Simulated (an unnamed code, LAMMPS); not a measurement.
# How settings change the result for liquid mixture of sulfolane and H2O at 380 K (192 atoms)

Aim: see how far forces, energy, pressure and gap of liquid mixture of sulfolane and H2O at 380 K (192 atoms) move when the settings change, and what each change costs. A setting counts as converged where the r.m.s. difference of forces stays under 1 % of the r.m.s. force.

Program: the unnamed code. Level of theory: Kohn-Sham DFT, PBE+D4, PAW (set soft_2), plane waves. Results are calculated unless marked as measured.

### 1. The structure

The cell holds 192 atoms: 28 O, 12 S, 48 C and 104 H. Its edges and angles: a = 12.923 Å, b = 12.923 Å, c = 12.923 Å, α = 90.0°, β = 90.0°, γ = 90.0°. 12 sulfolane, 4 H2O placed at random, at 1.17 g/cm³; overlaps pushed apart, then 10 ps at 450 K with MMFF94 bonds, angles, torsions, charges and radii (Halgren, J. Comput. Chem. 17, 490 (1996)) in harmonic and 12-6 forms; SPC/E water (Berendsen, Grigera and Straatsma, J. Phys. Chem. 91, 6269 (1987)). Snapshot after 20 ps at 380 K and fixed volume.

Before any run, some limits are plain. The network of contacts between molecules at the start is that of the classical potential that made the cell, and needn't be the one that DFT or experiment would give. The density was typed from a rule of thumb and may lie off the real one at this temperature. Only the Γ point is sampled, in a cell whose shortest periodic width is 13 Å.

### 2. The classical run that made the cell

A classical potential makes the cell.

This step: classical MD, MMFF94 bonds, angles, torsions, charges and radii (Halgren, J. Comput. Chem. 17, 490 (1996)) in harmonic and 12-6 forms; SPC/E water (Berendsen, Grigera and Straatsma, J. Phys. Chem. 91, 6269 (1987)) (LAMMPS 22 Jul 2025 - Update 4).

Input file in.lmp:

```
# liquid mixture of sulfolane and H2O
units real
atom_style full
boundary p p p
bond_style harmonic
angle_style harmonic
dihedral_style opls
improper_style harmonic
special_bonds lj 0 0 0.5 coul 0 0 0.75
read_data data.lmp
neigh_modify delay 0 every 1 check yes one 4000
comm_modify cutoff 12.0
timestep 0.5
thermo_style custom step time temp pe press density
thermo_modify norm yes
# push overlapping molecules apart
pair_style soft 2.6
pair_coeff * * 0.0
variable a equal ramp(1,60)
fix ad all adapt 1 pair soft a * * v_a
velocity all create 450 5276 mom yes dist gaussian
fix lim all nve/limit 0.03
fix lan all langevin 450 450 50 5277 zero yes
thermo 1000
run 3000 post no
unfix ad
pair_style lj/cut/coul/long 9.0
pair_modify mix arithmetic tail yes
pair_coeff 1 1 0.0763 3.0960   # O
pair_coeff 2 2 0.2681 3.4180   # S
pair_coeff 3 3 0.0678 3.3680   # C
pair_coeff 4 4 0.0216 2.5400   # H
pair_coeff 5 5 0.1553 3.1660   # O
pair_coeff 6 6 0.0000 1.0000   # H
# [... 19 lines left out ...]
compute msd all msd com yes
thermo 5000
fix md all nvt temp 380 380 100
run 20000 post no
print "== T380: mean square displacement over the hold $(c_msd[4]:%.2f) A^2"
unfix md
uncompute msd
write_dump all custom T380.dump id type xs ys zs modify sort id
```

Run with:

```sh
$ lmp -in in.lmp -log none -nocite
```

Numbers of over 12 decimals in the logs are rounded to 6 here.

Log:

```text
LAMMPS (22 Jul 2025 - Update 4)
Reading data file ...
  orthogonal box = (0 0 0) to (12.92274 12.92274 12.92274)
  192 atoms
  orthogonal box = (0 0 0) to (12.92274 12.92274 12.92274)
  188 bonds
  364 angles
  492 dihedrals
   Step          Time           Temp          PotEng         Press         Density
         0   0              450            0.39087588    -1383.3844      1.1650003
      1000   500            434.47999      1.7640199      20164.265      1.1650003
      2000   1000           391.51513      1.5663389      31836.067      1.1650003
      3000   1500           390.67841      1.54685        23464.239      1.1650003
PPPM initialization ...
  G vector (1/distance) = 0.30011887
  grid = 8 8 8
  estimated relative force accuracy = 2.8778345e-05
   Step          Time           Temp          PotEng         Press         Density
      3000   1500           390.67841      0.93667151     2723.4182      1.1650003
      3100   1550           390.67841     -0.70495914     6304.2609      1.1650003
      3200   1600           390.67841     -0.85354646     5221.1333      1.1650003
      3300   1650           390.67841     -0.9117707      4799.3355      1.1650003
Minimization stats:
  Stopping criterion = max iterations
  Energy initial, next-to-last, final =
     0.936671514471865 -0.911159549580904 -0.911770701042883
  Force two-norm initial, final = 562.97194 13.044772
  Iterations, force evaluations = 300 604
   Step          Time           Temp          PotEng         Press         Density
         0   0              450           -0.9117707      5514.7364      1.1650003
      1000   500            442.47001      0.40123279     10422.909      1.1650003
      2000   1000           444.60181      0.36103517     7367.1107      1.1650003
   Step          Time           Temp          PotEng         Press         Density
      2000   1000           454.11201      0.33734707     5202.8136      1.1650003
[... 5 lines left out ...]
   Step          Time           Temp          PotEng         Press         Density
[... 4 lines left out ...]
   Step          Time           Temp          PotEng         Press         Density
[... 2 lines left out ...]
     25000   24000          411.59581      0.096959958    3643.2172      1.1650003
     30000   29000          375.94701      0.058102054    10609.253      1.1650003
     35000   34000          405.6287       0.026562825   -1936.4408      1.1650003
     37000   36000          376.9683       0.0535339      565.34716      1.1650003
== T380: mean square displacement over the hold 8.27 A^2
```

The input also reads data.lmp (atoms, bonds and types; not printed here).

### 3. Plane-wave single point

The first run fixes the reference, at a cutoff of 420 eV.

Input file input.yaml:

```yaml
crystal:
  lattice:
    - [12.92274, 0.0, 0.0]
    - [0.0, 12.92274, 0.0]
    - [0.0, 0.0, 12.92274]
  atoms:
    - { symbol: O, position: [0.10229, 0.99631, 0.90059] }
    - { symbol: S, position: [0.13512, 0.09388, 0.86115] }
    - { symbol: O, position: [0.24497, 0.12217, 0.8707] }
    - { symbol: C, position: [0.0666, 0.19951, 0.90706] }
    - { symbol: C, position: [0.00961, 0.24438, 0.81723] }
    - { symbol: C, position: [0.98734, 0.15613, 0.74626] }
    - { symbol: C, position: [0.08287, 0.09604, 0.7327] }
    - { symbol: H, position: [0.01151, 0.17586, 0.95861] }
    - { symbol: H, position: [0.12118, 0.25545, 0.93651] }
    - { symbol: H, position: [0.06386, 0.29031, 0.7849] }
    - { symbol: H, position: [0.94173, 0.29459, 0.83697] }
    - { symbol: H, position: [0.9459, 0.10299, 0.79977] }
    - { symbol: H, position: [0.94937, 0.18546, 0.67857] }
    - { symbol: H, position: [0.14905, 0.12859, 0.68523] }
    - { symbol: H, position: [0.05992, 0.02286, 0.70976] }
    - { symbol: O, position: [0.52748, 0.92113, 0.24029] }
    - { symbol: S, position: [0.47372, 0.83561, 0.28798] }
    - { symbol: O, position: [0.37357, 0.84875, 0.33506] }
    - { symbol: C, position: [0.55671, 0.77165, 0.38192] }
    - { symbol: C, position: [0.50681, 0.66874, 0.3902] }
    - { symbol: C, position: [0.494, 0.63269, 0.27593] }
    - { symbol: C, position: [0.47087, 0.72402, 0.20988] }
    - { symbol: H, position: [0.63348, 0.76646, 0.34346] }
    - { symbol: H, position: [0.56221, 0.8143, 0.45337] }
    - { symbol: H, position: [0.4276, 0.67063, 0.43119] }
    - { symbol: H, position: [0.56275, 0.62254, 0.4334] }
    - { symbol: H, position: [0.57156, 0.60711, 0.25876] }
    - { symbol: H, position: [0.4424, 0.56637, 0.26796] }
    - { symbol: H, position: [0.38924, 0.72137, 0.18158] }
    - { symbol: H, position: [0.52114, 0.73539, 0.14484] }
    - { symbol: O, position: [0.80645, 0.92335, 0.36208] }
    - { symbol: S, position: [0.80986, 0.03328, 0.37257] }
    [... 154 atom lines left out ...]
    - { symbol: O, position: [0.86334, 0.1884, 0.11509] }
    - { symbol: H, position: [0.86984, 0.17918, 0.19165] }
    - { symbol: H, position: [0.82583, 0.12782, 0.08491] }
    - { symbol: O, position: [0.06362, 0.43747, 0.62065] }
    - { symbol: H, position: [0.98798, 0.4214, 0.6235] }
    - { symbol: H, position: [0.09167, 0.4424, 0.6926] }
kpoints:
  mp_grid: { grid: [1, 1, 1] }
hamiltonian:
  xc: pbe
  dispersion: d4
scf:
  occupations: { method: fixed }
output:
  forces: true
  stress: true
  populations: true
  dos:
    method: { smearing: { sigma: 0.1 } }
    de: 0.1
    projected: { site_lists: { C: [C], H: [H], O: [O], S: [S] } }
  eigenvalues: true
  write_density: true
  write_potential: true
  volumetric_format: npy
  elf: true
```

Run with:

```sh
$ dft run input.yaml --threads 8 --pin off --max-ram 15872MiB --backend cpu --events-out ev --progress --plain --runs-dir out
```

Log:

```text
Engine: dft, x86_64-unknown-linux-gnu
Pseudopotentials: kind: paw
Pseudopotential: O, paw, valence charge 6, recommended cutoff 420 eV (normal), O.paw
Pseudopotential: S, paw, valence charge 6, recommended cutoff 420 eV (normal), S.paw
Pseudopotential: C, paw, valence charge 4, recommended cutoff 420 eV (normal), C.paw
Pseudopotential: H, paw, valence charge 1, recommended cutoff 420 eV (normal), H.paw
[... 5 lines on functional and potentials left out ...]
Crystal: 192 atoms, lattice volume = 2158.062 Å³
Basis set: ecut = 420 eV, 42211 PW (Γ), exchange–correlation on 180×180×180 points (8 copies of the dense FFT grid, shifted against one another)
Bands: 460, of which v1, the nominal top of the filled ones, is band 268 counted from 1 (267 counted from 0)
Symmetry: 1 space group operations
Space group: P1 (ITA 1), of the structure as read, at distance tolerance 1.3e-4 Å
k-points: 1
[... 9 lines on functional and potentials left out ...]
Initial density: superposition of atomic densities (neutral atoms: chi_scale 0, normalization atom), corrected by the library's trained network
Initial wavefunctions: pseudopotential atomic-orbital guess
Functional: x = pbe(κ = 0.804, μ = 0.219515), c = pbe(β = 0.066725)
SCF iter   1: F=—  HF=-40411.279666 eV  |F-HF|=—  |Δ(HF+E_count)|=         —  Δρ=6.80e-3  dr2=1.25e0  ethr=1.77e-3  ⟨swp⟩=5.0  Hψ=1730  notcnv=0  defer=189
preconditioner: auto → Resta (q_TF=auto, 2.163 Å⁻¹)  ε∞=2.4  [insulator: Δε(μ)=4.647 eV  Ē_g=15.200 eV  n_scr=364 (ndim 8)  ℏωp=18.1 eV  f_vac=0.272  ε∞_Penn≈2.4]
SCF iter   2: F=—  HF=-40410.955640 eV  |F-HF|=—  |Δ(HF+E_count)|=   3.24e-1  Δρ=3.89e-3  dr2=2.36e-1  ethr=2.33e-4  ⟨swp⟩=2.0  Hψ=785  notcnv=0  defer=190
SCF iter   3: F=—  HF=-40410.935651 eV  |F-HF|=—  |Δ(HF+E_count)|=   2.00e-2  Δρ=1.49e-3  dr2=6.30e-2  ethr=4.41e-5  ⟨swp⟩=3.0  Hψ=546  notcnv=0  defer=190
SCF iter   4: F=—  HF=-40410.935902 eV  |F-HF|=—  |Δ(HF+E_count)|=   2.51e-4  Δρ=8.04e-4  dr2=1.85e-2  ethr=1.17e-5  ⟨swp⟩=3.0  Hψ=398  notcnv=0  defer=190
SCF iter   5: F=—  HF=-40410.933462 eV  |F-HF|=—  |Δ(HF+E_count)|=   2.44e-3  Δρ=2.62e-4  dr2=2.24e-3  ethr=3.46e-6  ⟨swp⟩=3.0  Hψ=540  notcnv=0  defer=190
SCF iter   6: F=—  HF=-40410.933012 eV  |F-HF|=—  |Δ(HF+E_count)|=   4.50e-4  Δρ=1.09e-4  dr2=3.25e-4  ethr=4.18e-7  ⟨swp⟩=2.0  Hψ=540  notcnv=0  defer=190
SCF iter   7: F=—  HF=-40410.932936 eV  |F-HF|=—  |Δ(HF+E_count)|=   7.56e-5  Δρ=3.26e-5  dr2=2.83e-5  ethr=6.07e-8  ⟨swp⟩=2.0  Hψ=539  notcnv=0  defer=190
SCF iter   8: F=—  HF=-40410.933006 eV  |F-HF|=—  |Δ(HF+E_count)|=   7.02e-5  Δρ=1.81e-5  dr2=7.13e-6  ethr=5.28e-9  ⟨swp⟩=2.0  Hψ=727  notcnv=0  defer=190
SCF iter   9: F=—  HF=-40410.933005 eV  |F-HF|=—  |Δ(HF+E_count)|=   9.88e-7  Δρ=7.38e-6  dr2=1.20e-6  ethr=1.33e-9  ⟨swp⟩=2.0  Hψ=538  notcnv=0  defer=190
SCF iter  10: F=—  HF=-40410.933005 eV  |F-HF|=—  |Δ(HF+E_count)|=   1.39e-7  Δρ=2.69e-6  dr2=1.57e-7  ethr=2.24e-10  ⟨swp⟩=2.0  Hψ=539  notcnv=0  defer=190
SCF iter  11: F=-40410.933005 eV  HF=-40410.933005 eV  |F-HF|=3.65e-8  |Δ(HF+E_count)|=   3.87e-8  Δρ=1.65e-6  dr2=5.67e-8  ethr=1.87e-11  ⟨swp⟩=26.0  Hψ=4592  notcnv=0
SCF 1 converged in 11 iterations: F = -40410.933005 eV  dr2 = 5.67e-8
  greatest PAW one-centre occupation: 0.882 electrons in one spin orbital (limit 2), on the O atom at site 135 (counted from 0), in its partial waves of l = 0
WARN: The input density's exchange-correlation potential varies sharply where the density is thin. Do not read a vacuum level from v_tot or v_xc, or from such a field of the output density. On a cell that repeats whose density bears no net charge and no dipole along the vacuum's axis use v_es (v_loc + v_h of the components); [...]
SCF converged after 11 iterations
Free energy (F): -40410.933005 eV
Harris-Foulkes:  -40410.933005 eV  (|F-HF|=3.65e-8)
Internal energy: -40410.933005 eV  (E = F + TS)
E sigma→0 (E₀):  -40410.933005 eV
Fermi energy:    -0.604673 eV
--- Per-component energies (eV) ---
  E_band       = -4188.899472
  E_kinetic    = 12206.543423
  E_local      = -41059.370899  (includes V_loc(G=0)·N_el)
  E_nonlocal   = 3151.306109
  E_hartree    = 15397.537085
  E_xc         = -6513.027993
  E_vxc        = -7800.209686  (∫ρ·V_xc dr)
  E_paw        = -16473.832227  (= ΣΔE_a)
  E_vpaw       = -1482.170059  (= ΣTr[D̂ρ^β])
  E_aug_tail   = -0.073065  (compensation charges beyond the density's cutoff)
  E_ewald      = -7109.668214
  E_disp       = -10.347226  (pairwise vdW)
  E_smearing   = -0.000000  (= −TS)
  E_closure    = -0.000000  (closes the sum)
  Σ components = -40410.933005   (vs F -40410.933005, Δ=0.00e0)
--- Forces (eV/Å), atoms counted from 1 ---
  atom   1  O     -0.69159908    -2.17460725     1.67059079
  atom   2  S      1.62537754     0.69858073    -1.17544444
  atom   3  O     -0.31717676    -0.38048109    -0.44553762
  atom   4  C      0.44860111     1.48529353    -0.30507561
  atom   5  C     -1.78625433     0.00850487     0.75885302
  atom   6  C     -0.89034871     0.26088767     1.49845098
  atom   7  C      2.86153949     1.95687680    -0.78046537
  atom   8  H     -1.67256217    -0.90919315     2.50357462
  atom   9  H      0.18716396    -0.01503714     0.62760178
  atom  10  H      2.09306754     2.55994057    -2.00749158
  atom  11  H      0.51368051    -0.66064699     0.06284463
  atom  12  H     -1.19922216     0.07487209    -1.01045072
  atom  13  H     -0.57809992    -0.45003053    -0.72396229
  atom  14  H     -1.14441139    -0.20045390     0.20781798
[...]
atom 191  H      1.03226986     0.24084655     0.71886967
  atom 192  H     -1.00309607    -0.03533471    -1.07833154
  max |Σ_I F_I| component: 1.43e-4 eV/Å
--- Stress (GPa, compression-positive) ---
        3.523581       1.242660       0.422348
        1.242659       3.782092       0.128438
        0.422348       0.128438       1.786481
  P = ⅓ Tr σ = 3.0307 GPa (30.307 kbar)
--- Band table (eV) ---
  k-point 0: bands = ["-23.3544", "-22.8518", "-22.8030", "-22.8002", [... 444 levels ...], "10.8723", "10.8880", "10.9304", "10.9904", "10.9938", "11.0184", "11.0743", "11.0816", "11.1062", "11.1275", "11.1843", "11.1989"]
--- Löwdin populations: 192 sites ---
  site symbol       q [e]
     0      O      6.7675
     1      S      3.8895
     2      O      6.7647
[...]
191      H      0.5966
  spilling = 0.018123 (of n_electrons = 536.000000)
```

Run time: 17 s. Hardware: 8 threads of Intel Xeon Platinum 8375C at 2.90GHz (Ice Lake), shared host; peak memory 3.1 GiB; 2 min of CPU time.

In the SCF lines HF is the Harris–Foulkes energy and dr2 the Hartree energy of the density residual, in eV; the loop may stop once dr2 is under the threshold and the program's other checks hold. Hψ counts applications of the Hamiltonian.

The program notes that the exchange-correlation potential is rough where the density is thin.

Numbers from this run:

```yaml
free_energy: -40410.9330 eV
free_energy_per_atom: -210.4736 eV/atom
scf_cycles: 11
pressure: 3.031 GPa
r_m_s_force_component: 0.982 eV/Å
longest_force: 4.321 eV/Å
fermi_energy: -0.6047 eV
spacing_of_highest_filled_and_lowest_empty_level: 4.677 eV
spilling_of_the_projection: 0.01812
```

The r.m.s. force component of 0.98 eV/Å and the pressure of 3.0 GPa set the scale for the differences below.

### 4. Cutoff 500 eV

A higher cutoff tests whether the basis of the reference is converged. It goes from 420 to 500 eV.

input.yaml, as its differences from that of step 3:

```diff
@@ -23,5 +23,3 @@
   eigenvalues: true
-  write_density: true
-  write_potential: true
-  volumetric_format: npy
-  elf: true
+basis:
+  ecutwfc: "500 eV"
```

Log:

```text
[...]
Crystal: 192 atoms, lattice volume = 2158.062 Å³
Basis set: ecut = 500 eV, 54891 PW (Γ), exchange–correlation on 192×192×192 points (8 copies of the dense FFT grid, shifted against one another)
Bands: 460, of which v1, the nominal top of the filled ones, is band 268 counted from 1 (267 counted from 0)
Symmetry: 1 space group operations
[...]
k-points: 1
[...]
SCF iter   1: F=—  HF=-40411.791025 eV  |F-HF|=—  |Δ(HF+E_count)|=         —  Δρ=6.90e-3  dr2=1.25e0  ethr=1.77e-3  ⟨swp⟩=5.0  Hψ=1749  notcnv=0  defer=187
[...]
SCF iter  10: F=—  HF=-40411.447652 eV  |F-HF|=—  |Δ(HF+E_count)|=   9.32e-8  Δρ=2.61e-6  dr2=1.49e-7  ethr=1.99e-10  ⟨swp⟩=2.0  Hψ=540  notcnv=0  defer=190
SCF iter  11: F=-40411.447652 eV  HF=-40411.447652 eV  |F-HF|=3.31e-8  |Δ(HF+E_count)|=   3.51e-8  Δρ=1.60e-6  dr2=5.32e-8  ethr=1.87e-11  ⟨swp⟩=20.0  Hψ=3395  notcnv=0
SCF 1 converged in 11 iterations: F = -40411.447652 eV  dr2 = 5.32e-8
[...]
SCF converged after 11 iterations
Free energy (F): -40411.447652 eV
[...]
Internal energy: -40411.447652 eV  (E = F + TS)
E sigma→0 (E₀):  -40411.447652 eV
Fermi energy:    -0.605204 eV
[...]
Σ components = -40411.447652   (vs F -40411.447652, Δ=0.00e0)
--- Forces (eV/Å), atoms counted from 1 ---
  atom   1  O     -0.69195114    -2.17466962     1.66972117
  atom   2  S      1.62461815     0.69859648    -1.17571922
  atom   3  O     -0.31708663    -0.37919178    -0.44554610
  atom   4  C      0.44988621     1.48624376    -0.29686208
[...]
atom 192  H     -1.00676760    -0.03606732    -1.08718554
  max |Σ_I F_I| component: 1.32e-4 eV/Å
--- Stress (GPa, compression-positive) ---
        3.509560       1.240947       0.424697
        1.240947       3.765421       0.125698
        0.424696       0.125697       1.767883
  P = ⅓ Tr σ = 3.0143 GPa (30.143 kbar)
--- Band table (eV) ---
[...]
--- Löwdin populations: 192 sites ---
  site symbol       q [e]
     0      O      6.7668
     1      S      3.8900
     2      O      6.7640
[...]
191      H      0.5969
  spilling = 0.018143 (of n_electrons = 536.000000)
```

Run time: 20 s. Hardware: 8 threads; peak memory 3.8 GiB; 2.4 min of CPU time.

Forces differ from the reference by 4.4 meV/Å r.m.s., 0.45 % of their size, within a tolerance of 1 %; the energy by -2.7 meV/atom.

(Continued in part 2 of 3.)

[Logs are printed without paths, hosts, clocks, repeated set-up lines and the standing remarks that a program may print on its own settings, such as how far it seeks lower states.]

[Hosts, paths, dates, database ids (printed as entryN), source tags and the programs' standing remarks are cut or masked in the printed files.]

[The MMFF94 radii named for the starting cell were scaled by 0.96; in molecules described by MMFF94, hydrogen bound to N, O or S took a small fixed 12-6 site in their place.]
